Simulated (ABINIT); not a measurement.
# A GW run on RbCl (Fm-3m) in ABINIT, with inputs changed, part 3 of 3

What do changed inputs do to GW on RbCl (Fm-3m)?

ABINIT 10.8.3; PBE and many-body steps on it, plane waves. Known limits of the many-body steps: not at the basis limit; no spin-orbit coupling.

So far. Step 3 (Base): The gap on the mesh goes from 5.00 eV to 7.86 eV, a correction of +2.85 eV. Step 5 (Broadening of the poles): Against G0W0 in ABINIT (4×4×4 mesh, 275 bands, screening to 217.7 eV, Godby-Needs plasmon pole), the gap moves by +0.000 eV.

### Step 10. Exchange cutoff of one hartree

Level of this step: G0W0 on PBE, plane waves, norm-conserving pseudopotentials (ABINIT).

The input, run.abi:

```
acell 3*1.0 Angstrom
rprim 
  -0.000000000000 3.289500000000 3.289500000000
  3.289500000000 -0.000000000000 3.289500000000
  3.289500000000 3.289500000000 -0.000000000000
ntypat 2
znucl 37 17
natom 2
typat 1 2
xred 
  0.000000000000 0.000000000000 0.000000000000
  0.500000000000 0.500000000000 0.500000000000
pp_dirpath "pseudos"
pseudos "Rb.upf, Cl.upf"
ecut 25
ngkpt 4 4 4
nshiftk 1
shiftk 0 0 0
kptopt 1
chksymbreak 0
istwfk *1
occopt 1
irdwfk 1
optdriver 4
nband 275
gwcalctyp 0
ecutsigx 1
symsigma 1
nkptgw 1
kptgw 
  0.0000000000 0.0000000000 0.0000000000
bdgw 
  6 12
ecuteps 8
irdscr 1
ppmodel 1
indata_prefix "in"
outdata_prefix "out"
tmpdata_prefix "tmp"
```

Run with:

```sh
OMP_NUM_THREADS=1 mpirun -n 4 abinit run.abi > log
```

The program printed:

```text
.Version 10.8.3 of ABINIT. v10.8.2 released Aug 2026.

 Symmetries : space group Fm -3 m (#225); Bravais cF (face-center cubic)
[... echo of the input left out ...]
== DATASET  1 ==================================================================
-   mpi_nproc: 4, omp_nthreads: 1 (-1 if OMP is not activated)

--- !DatasetInfo
iteration_state: {dtset: 1, }
dimensions: {natom: 2, nkpt: 8, mband: 275, nsppol: 1, nspinor: 1, nspden: 1, mpw: 2884, }
cutoff_energies: {ecut:  25.0, pawecutdg:  -1.0, }
electrons: {nelect:   1.60000000E+01, charge:   0.00000000E+00, occopt:   1.00000000E+00, tsmear:   1.00000000E-02, }

 SIGMA: Calculation of the GW corrections

 Based on a program developped by R.W. Godby, V. Olevano, G. Onida, and L. Reining.
 Incorporated in ABINIT by V. Olevano, G.-M. Rignanese, and M. Torrent.
.Using double precision arithmetic ; gwpc =  8

[... cell and pseudopotentials left out ...]
--------------------------------------------------------------------------------

 ==== K-mesh for the wavefunctions ====
 Number of points in the irreducible wedge :     8
[... list of points left out ...]
 Together with 48 symmetry operations and time-reversal symmetry
 yields    64 points in the full Brillouin Zone.

 ==== Q-mesh for screening function ====
 Number of points in the irreducible wedge :     8
[... list of points left out ...]
 Together with 48 symmetry operations and time-reversal symmetry
 yields    64 points in the full Brillouin Zone.

 vcoul_init : cutoff-mode = AUXILIARY_FUNCTION
 q-points for optical limit:   1
     1)      0.000010    0.000020    0.000030
 setmesh: FFT mesh size selected  =    24x   24x   24
          total number of points  =        13824

 Number of electrons calculated from density =   16.0000; Expected =   16.0000
[...]
number of q-points in BZ                           64
 number of frequencies for dSigma/dE                 9
 frequency step for dSigma/dE [eV]                0.25
 number of omega for Sigma on real axis              0
 max omega for Sigma on real axis  [eV]           0.00
 zcut for avoiding poles [eV]                     0.10

 EPSILON^-1 parameters (SCR file):
 dimension of the eps^-1 matrix on file            531
 dimension of the eps^-1 matrix used                15
 number of plane-waves for wavefunctions          2837
 number of bands                                   275
 number of q-points in IBZ                           8
 number of frequencies                               2
 number of real frequencies                          1
 number of imag frequencies                          1

 matrix elements of self-energy operator (all in [eV])

 Perturbative Calculation

--- !SelfEnergy_ee
iteration_state: {dtset: 1, }
kpoint     : [   0.000,    0.000,    0.000, ]
spin       : 1
KS_gap     :    5.003
QP_gap     :    5.085
Delta_QP_KS:    0.082
data: !SigmaeeData |
     Band     E0 <VxcDFT>   SigX SigC(E0)      Z dSigC/dE  Sig(E)    E-E0       E
        6  -1.409 -14.024 -14.038   2.242   0.852  -0.173 -12.125   1.899   0.490
        7  -1.409 -14.024 -14.038   2.242   0.852  -0.173 -12.125   1.899   0.490
        8  -1.409 -14.024 -14.038   2.242   0.852  -0.173 -12.125   1.899   0.490
        9   3.594  -6.590  -1.585  -2.757   0.882  -0.134  -4.609   1.982   5.575
       10   6.578  -7.734  -2.015  -2.699   0.879  -0.137  -5.078   2.657   9.235
       11   6.578  -7.734  -2.015  -2.699   0.879  -0.137  -5.078   2.657   9.235
       12   6.578  -7.734  -2.015  -2.699   0.879  -0.137  -5.078   2.657   9.235

== END DATASET(S) ==============================================================
================================================================================

 -outvars: echo values of variables after computation  --------
           etotal      0.0000000000E+00
            nband         275
             nkpt           8
          spgroup         225
 [... the other variables as echoed above ...]

 Calculation completed.
```

Wall time 2.7 s (4 MPI ranks of Arm Neoverse V2, shared host); peak memory 0.22 GiB.

The run ended normally, though the input holds a fault or crude settings.

The fault put into this input: exchange cutoff of one hartree. It printed a gap of 5.08 eV, an artefact of the input.

### Step 11. Side by side

Times are wall times on 4 MPI ranks of Arm Neoverse V2, shared host, good to a factor of about two. A run's time includes the screening step that it read.

```tsv
run	mesh	bands	screening cutoff (eV)	DFT gap (eV)	gap on the mesh (eV)	direct (eV)	ε∞ used	time
base	4×4×4	275	217.7	5.003	7.857	7.857	2.19	2.1 min
scissors in G	4×4×4	275	217.7	5.003	7.897	7.897	2.19	2.1 min
broadening of the poles	4×4×4	275	217.7	5.003	7.857	7.857	2.19	2.1 min
fewer bands in the self-energy	4×4×4	14	217.7	5.003	7.131	7.131	2.19	89 s
exchange cutoff	4×4×4	275	217.7	5.003	7.857	7.857	2.19	2.1 min
smaller part of the screening matrix	4×4×4	275	108.8	5.003	7.749	7.749	2.19	91 s
```

### Step 12. Results

```
base                                 : 7.857 eV
scissors in G                        : 7.897 eV
broadening of the poles              : 7.857 eV
fewer bands in the self-energy       : 7.131 eV
exchange cutoff                      : 7.857 eV
smaller part of the screening matrix : 7.749 eV
known limits                         : not at the basis limit; no spin-orbit coupling
```

What this shows: Scissors in G: +0.040 eV against base (keys changed: mbpt_sciss). Broadening of the poles: no change against base (keys changed: zcut). Fewer bands in the self-energy: −0.726 eV against base (keys changed: nband). Exchange cutoff: no change against base (keys changed: ecutsigx). Smaller part of the screening matrix: −0.108 eV against base (keys changed: ecuteps). Bands and cutoff are finite, so the gap is not at the basis limit. The miss can reach some tenths of an eV and take either sign; the mesh is an error of its own. In the G0W0 runs levels were corrected at 1 k point alone, so a gap called «on the mesh» is the least over those, and an edge elsewhere would be missed. The many-body steps are scalar-relativistic: spin-orbit coupling is not in them.

[Paths, hosts, dates, memory and timing lines, banners, echoed tables and standing remarks are left out of the program output.]

[Logs are printed without paths, hosts, clocks, repeated set-up lines and the standing remarks that a program may print on its own settings, such as how far it seeks lower states.]

[Runs of the session that timed out or met a known fault of the program may be left out.]

[Hosts, paths, dates, database ids (printed as entryN), source tags and the programs' standing remarks are cut or masked in the printed files.]

[G0W0 gaps are taken among the corrected bands and points alone; a level outside them can change the order at an edge.]

[Where the unnamed code stands beside ABINIT at settings called matched, ABINIT's density can come from a denser mesh and the files from another edition; pairs whose starting gaps differed by over 0.03 eV were left out, so agreement reads better than it is.]
